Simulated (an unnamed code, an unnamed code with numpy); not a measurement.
# SnSeS: Seebeck coefficient, 300 K against p-type doping, fitted and tested on a withheld row

System: SnSeS, 1 Sn, 1 Se and 1 S in the cell, space group P3m1. Cell as run: a = 3.734, b = 3.734, c = 6.106 Å, angles 90.0, 90.0, 120.0°, 3 atoms. From the study “SnSeS: band edges, effective masses and transport”.

Method: DFT PBEsol, scalar-relativistic, plane waves, PAW; PAW set soft_1 (unnamed code). Settings shared by all rows: cutoff 420 eV. Semilocal functionals usually give gaps that are too small, and light masses that are too light along with them. Spin–orbit coupling is left out, which can shift and split bands of the heavier elements.

Boltzmann transport in rigid bands with a constant relaxation time, without phonon drag. Mean of the diagonal.

Results; the value marked ? is withheld:

```csv
p-type doping (cm⁻³),"Seebeck coefficient, 300 K (μV/K)"
1.000e17,873.4
1.000e18,675.0
3.000e18,?
1.000e19,476.9
3.000e19,382.9
1.000e20,281.3
3.000e20,192.6
1.000e21,109.6
```

Q: Choose a law, fit it, and give the withheld Seebeck coefficient, 300 K (p-type doping = 3.000e18 cm⁻³).

**Law.** For a non-degenerate semiconductor the Seebeck coefficient moves by (k/e) ln 10 = 198 μV/K for each decade of carriers, a straight line in log10 n. Only rows with |S| over 200 μV/K (a picked bound, near the onset of degeneracy) and past any maximum of |S| are used. In symbols, S = c0 + c1 log10 n, with Seebeck coefficient, 300 K in μV/K.

**Fit.** Least squares on 5 rows: the means are 18.6954 for log10 n and 537.9 for the value; the sums about the means are Sxx = 5.76362 and Sxy = -1138.64. So c1 = Sxy/Sxx = -197.555 and c0 = 537.9 − c1 × 18.6954 = 4231.28.

```csv
p-type doping (cm⁻³),log10 n,computed,fit,computed − fit
1.000e17,17,873.4,872.84,0.56
1.000e18,18,675.0,675.29,-0.29
1.000e19,19,476.9,477.73,-0.83
3.000e19,19.477,382.9,383.50,-0.60
1.000e20,20,281.3,280.18,1.12
```

The slope is -198 μV/K a decade, 100 % of the non-degenerate 198.

**Prediction.** At p-type doping = 3.000e18 cm⁻³, log10 n = 18.477, so the law predicts 581.06 μV/K. The computed value is 580.4 μV/K, 0.66 below the prediction (0.1 % of it). The row lies between fitted rows, so this is an interpolation. The miss is about equal to the rms residual of the fit, 0.74.

Wall times in the study that this comes from, which may hold more runs than are used here (unnamed code, PBEsol, SnSeS, 3 atoms, cutoff 420 eV), all on 4 threads of Arm Neoverse V1, shared host:

| run | k-mesh | dense mesh | runs | wall time |
| --- | --- | --- | --- | --- |
| SCF | 6×6×4 | – | 1 | 1.5 s |
| cell relaxation | 9×9×4 | – | 2 | 9.3 to 19 s each |
| SCF, dense-mesh levels and bands, from a saved state | 9×9×4 | 18×18×8 | 1 | 13 s |
| SCF and states at listed k-points, from a saved state | 9×9×4 | – | 3 | 3.7 to 12 s each |

Each time is that of one step. Some steps read the files of earlier runs, which need not all be listed here.

[Launcher and loader lines and one remark on files are left out of these logs.]

[Logs are printed without paths, hosts, clocks, repeated set-up lines and the standing remarks that a program may print on its own settings, such as how far it seeks lower states.]

[Hosts, paths, dates, database ids (printed as entryN), source tags and the programs' standing remarks are cut or masked in the printed files.]
